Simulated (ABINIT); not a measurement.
## A GW chain in ABINIT: BaO (Fm-3m)

Aim: the G0W0 gap of BaO (Fm-3m) on PBE, step by step.

Calculated with ABINIT 10.8.3; PBE and many-body steps on it, plane waves.

The database entry behind the starting cell differs from later determinations by our own check (about 0.7 % short), so it need not match the best structure at ambient conditions.

### 1. The starting structure

The structure is cubic, space group Fm-3m (No. 225). Conventional cell: a = 5.500 Å, b = 5.500 Å, c = 5.500 Å, α = 90.00°, β = 90.00°, γ = 90.00°. Nearest to Ba lie 6 O at 2.75 Å. Nearest to O lie 6 Ba at 2.75 Å. Farther neighbours and most contacts between anions are not listed.

The cell and positions come from the Crystallography Open Database and are kept as given unless a step says otherwise. Spin-orbit coupling is left out unless a step names it.

### 2. Ground state

This step: ABINIT 10.8.3; DFT, PBE, plane waves, norm-conserving pseudopotentials.

The ground-state density comes first.

Contents of run.abi:

```
acell 3*1.0 Angstrom
rprim 
  -0.000000000000 2.750000000000 2.750000000000
  2.750000000000 -0.000000000000 2.750000000000
  2.750000000000 2.750000000000 -0.000000000000
ntypat 2
znucl 56 8
natom 2
typat 1 2
xred 
  0.000000000000 0.000000000000 0.000000000000
  0.500000000000 0.500000000000 0.500000000000
pp_dirpath "pseudos"
pseudos "Ba.upf, O.upf"
ecut 36
ngkpt 6 6 6
nshiftk 1
shiftk 0 0 0
kptopt 1
chksymbreak 0
nband 13
occopt 1
tolvrs 1e-10
nstep 60
prtwf 0
optforces 0
optstress 0
indata_prefix "in"
outdata_prefix "out"
tmpdata_prefix "tmp"
```

Launch:

```sh
> OMP_NUM_THREADS=1 mpirun -n 4 abinit run.abi > log
```

Numbers of over 12 decimals in the logs are rounded to 6 here.

What it wrote:

```text
.Version 10.8.3 of ABINIT. v10.8.2 released Aug 2026.

 Symmetries : space group Fm -3 m (#225); Bravais cF (face-center cubic)
================================================================================
 Values of the parameters that define the memory need of the present run
     intxc =       0    ionmov =       0      iscf =       7    lmnmax =       6
     lnmax =       6     mgfft =      40  mpssoang =       3    mqgrid =    3001
     natom =       2  nloc_mem =       1    nspden =       1   nspinor =       1
    nsppol =       1      nsym =      48    n1xccc =    2501    ntypat =       2
    occopt =       1   xclevel =       2
-    mband =          13        mffmem =           1         mkmem =           4
       mpw =        2909          nfft =       64000          nkpt =          16
================================================================================
  Rough estimation (10% accuracy) of disk space for files :
================================================================================

--------------------------------------------------------------------------------
------------- Echo of variables that govern the present computation ------------
--------------------------------------------------------------------------------
 -outvars: echo values of preprocessed input variables --------
            acell      1.8897261259E+00  1.8897261259E+00  1.8897261259E+00 Bohr

      chksymbreak           0
             ecut      3.60000000E+01 Hartree
-          fftalg         312

              ixc     -101130
              kpt      0.00000000E+00  0.00000000E+00  0.00000000E+00
                       1.66666667E-01  0.00000000E+00  0.00000000E+00
                       3.33333333E-01  0.00000000E+00  0.00000000E+00
                       5.00000000E-01  0.00000000E+00  0.00000000E+00
                       1.66666667E-01  1.66666667E-01  0.00000000E+00
                       3.33333333E-01  1.66666667E-01  0.00000000E+00
                       5.00000000E-01  1.66666667E-01  0.00000000E+00
                      -3.33333333E-01  1.66666667E-01  0.00000000E+00
                      -1.66666667E-01  1.66666667E-01  0.00000000E+00
   [... 5 further rows ...]
                      -3.33333333E-01  3.33333333E-01  1.66666667E-01
                      -3.33333333E-01  5.00000000E-01  1.66666667E-01
         kptrlatt        6    0    0      0    6    0      0    0    6
          kptrlen      4.40958592E+01
P           mkmem           4
            natom           2
            nband          13
            ngfft          40      40      40
             nkpt          16
            nstep          60
             nsym          48
           ntypat           2
              occ      2.000000  2.000000  2.000000  2.000000  2.000000  2.000000
                       2.000000  2.000000  0.000000  0.000000  0.000000  0.000000
                       0.000000
        optforces           0
        optstress           0
            prtwf           0
            rprim     -0.0000000000E+00  2.7500000000E+00  2.7500000000E+00
[...]
spgroup         225

           tolvrs      1.00000000E-10

             xred      0.0000000000E+00  0.0000000000E+00  0.0000000000E+00
[...]
znucl       56.00000    8.00000

================================================================================

 chkinp: Checking input parameters for consistency.

================================================================================
== DATASET  1 ==================================================================
-   mpi_nproc: 4, omp_nthreads: 1 (-1 if OMP is not activated)

--- !DatasetInfo
iteration_state: {dtset: 1, }
dimensions: {natom: 2, nkpt: 16, mband: 13, nsppol: 1, nspinor: 1, nspden: 1, mpw: 2909, }
cutoff_energies: {ecut:  36.0, pawecutdg:  -1.0, }
electrons: {nelect:   1.60000000E+01, charge:   0.00000000E+00, occopt:   1.00000000E+00, tsmear:   1.00000000E-02, }

 Real(R)+Recip(G) space primitive vectors, cartesian coordinates (Bohr,Bohr^-1):
 R(1)=  0.0000000  5.1967468  5.1967468  G(1)= -0.0962140  0.0962140  0.0962140
 R(2)=  5.1967468  0.0000000  5.1967468  G(2)=  0.0962140 -0.0962140  0.0962140
 R(3)=  5.1967468  5.1967468  0.0000000  G(3)=  0.0962140  0.0962140 -0.0962140
 Unit cell volume ucvol=  2.8068854E+02 bohr^3
 Angles (23,13,12)=  6.00000000E+01  6.00000000E+01  6.00000000E+01 degrees

 getcut: wavevector=  0.0000  0.0000  0.0000  ngfft=  40  40  40
         ecut(hartree)=     36.000   => boxcut(ratio)=   2.01510

--- Pseudopotential description ------------------------------------------------
- Ba Generated using ONCVPSP code by D. R. Hamann
- 56.00000  10.00000  171031                  znucl, zion, pspdat
12 -101130 2 -1 1958                          pspcod,pspxc,lmax,lloc,mmax
     nproj     2     2     2
  pspatm : epsatm=   26.75150155
         --- l  ekb(1:nproj) -->
[...]
pspatm: atomic psp has been read  and splines computed

- O Generated using ONCVPSP code by D. R. Hamann
-  8.00000   6.00000  171031                  znucl, zion, pspdat
12 -101130 2 -1 936                           pspcod,pspxc,lmax,lloc,mmax
     nproj     2     2     1
  pspatm : epsatm=    6.19545534
         --- l  ekb(1:nproj) -->
[...]
1   -4.717130   -1.149271
             2   -1.331955
 pspatm: atomic psp has been read  and splines computed

   5.27151310E+02                                ecore*ucvol(ha*bohr**3)
--------------------------------------------------------------------------------

_setup2: Arith. and geom. avg. npw (full set) are    2900.005    2899.988

================================================================================

--- !BeginCycle
iteration_state: {dtset: 1, }
solver: {iscf: 7, nstep: 60, nline: 4, wfoptalg: 0, }
tolerances: {tolvrs: 1.00E-10, }

     iter   Etot(hartree)      deltaE(h)  residm     vres2
 ETOT  1  -44.487577563785    -4.449E+01 7.213E-02 1.120E+03
 ETOT  2  -43.827900146011     6.597E-01 8.199E-03 3.519E+03
 ETOT  3  -44.693529551124    -8.656E-01 1.641E-02 1.480E+02
 ETOT  4  -44.728705945606    -3.518E-02 5.119E-03 2.986E+00
 ETOT  5  -44.727461986623     1.244E-03 8.889E-04 6.907E+00
 ETOT  6  -44.729011681466    -1.550E-03 1.683E-03 4.137E-01
 ETOT  7  -44.729060984945    -4.930E-05 1.904E-04 1.923E-01
 ETOT  8  -44.729101488383    -4.050E-05 1.233E-04 5.509E-03
 ETOT  9  -44.729102666763    -1.178E-06 4.333E-05 2.844E-05
 ETOT 10  -44.729102668945    -2.183E-09 2.038E-05 9.078E-07
 ETOT 11  -44.729102669157    -2.115E-10 7.665E-06 1.389E-08
 ETOT 12  -44.729102669159    -1.911E-12 6.107E-06 5.020E-12

 At SCF step   12       vres2   =  5.02E-12 < tolvrs=  1.00E-10 =>converged.

--- !ResultsGS
iteration_state: {dtset: 1, }
comment   : Summary of ground state results
lattice_vectors:
- [ -0.0000000,   5.1967468,   5.1967468, ]
- [  5.1967468,  -0.0000000,   5.1967468, ]
- [  5.1967468,   5.1967468,  -0.0000000, ]
lattice_lengths: [   7.34931,    7.34931,    7.34931, ]
lattice_angles: [ 60.000,  60.000,  60.000, ] # degrees, (23, 13, 12)
lattice_volume:   2.8068854E+02
convergence: {deltae: -1.911E-12, res2:  5.020E-12, residm:  6.107E-06, diffor:  0.000E+00, }
etotal    :  -4.47291027E+01
entropy   :   0.00000000E+00
fermie    :   2.12211073E-01
cartesian_stress_tensor: null
pressure_GPa: null
xred      :
- [  0.0000E+00,   0.0000E+00,   0.0000E+00, Ba]
- [  5.0000E-01,   5.0000E-01,   5.0000E-01,  O]
cartesian_forces: null
force_length_stats: {min: null, max: null, mean: null, }

 Integrated electronic density in atomic spheres:
 ------------------------------------------------
 Atom  Sphere_radius  Integrated_density
    1        2.00000          5.29928117
    2        2.00000          6.08011629
================================================================================

 ----iterations are completed or convergence reached----

 Mean square residual over all n,k,spin=   47.100E-09; max=  61.067E-07
 reduced coordinates (array xred) for    2 atoms
       0.000000000000      0.000000000000      0.000000000000
       0.500000000000      0.500000000000      0.500000000000
 rms dE/dt=  0.0000E+00; max dE/dt=  0.0000E+00; dE/dt below (all hartree)
    1       0.000000000000      0.000000000000      0.000000000000
    2       0.000000000000      0.000000000000      0.000000000000

 cartesian coordinates (angstrom) at end:
    1      0.000000     0.000000     0.000000
    2      2.750000     2.750000     2.750000
 length scales=  1.889726125908  1.889726125908  1.889726125908 bohr
              =  1.000000000000  1.000000000000  1.000000000000 angstroms
 prteigrs : about to open file out_EIG
 Fermi (or HOMO) energy (hartree) =   0.21221   Average Vxc (hartree)=  -0.36572
 Eigenvalues (hartree) for nkpt=  16  k points:
 kpt#   1, nband= 13, wtk=  0.00463, kpt=  0.0000  0.0000  0.0000 (reduced coord)
  -0.73980   -0.34032   -0.16861   -0.16861   -0.16861    0.19608    0.19608    0.19608
   0.34664    0.38498    0.38498    0.38498    0.47026
 prteigrs : prtvol=0 or 1, do not print more k-points.

--- !EnergyTerms
iteration_state     : {dtset: 1, }
comment             : Components of total free energy in Hartree
kinetic             :  1.75934969348281E+01
hartree             :  7.14993714709746E+00
xc                  : -1.09334122506974E+01
Ewald energy        : -3.62875665574323E+01
psp_core            :  1.87806496535707E+00
local_psp           : -2.50878978389846E+01
non_local_psp       :  9.58274930672693E-01
total_energy        : -4.47291026691589E+01
total_energy_eV     : -1.21714088916662E+03
band_energy         : -2.22540400490925E+00

== END DATASET(S) ==============================================================
================================================================================

 -outvars: echo values of variables after computation  --------
           etotal     -4.4729102669E+01
            nband          13
             nkpt          16
          spgroup         225
 [... the other variables as echoed above ...]

 Calculation completed.
```

Run time: 9 s. Hardware: 4 MPI ranks of Arm Neoverse V1, shared host; peak memory 0.29 GiB.

This step gave:

```
total energy               : -1217.1409 eV
gap                        : 1.939 eV
k of the valence top       : 0.5, 0.5, 0
k of the conduction bottom : 0.5, 0.5, 0
least direct gap           : 1.939 eV
```

The gap is direct, at (0.500, 0.500, 0.000).

[end of part 1 of 3]

[Paths, hosts, dates, memory and timing lines, banners, echoed tables and standing remarks are left out of the program output.]

[Logs are printed without paths, hosts, clocks, repeated set-up lines and the standing remarks that a program may print on its own settings, such as how far it seeks lower states.]

[Runs of the session that timed out or met a known fault of the program may be left out.]

[Hosts, paths, dates, database ids (printed as entryN), source tags and the programs' standing remarks are cut or masked in the printed files.]

[G0W0 gaps are taken among the corrected bands and points alone; a level outside them can change the order at an edge.]

[Where the unnamed code stands beside ABINIT at settings called matched, ABINIT's density can come from a denser mesh and the files from another edition; pairs whose starting gaps differed by over 0.03 eV were left out, so agreement reads better than it is.]
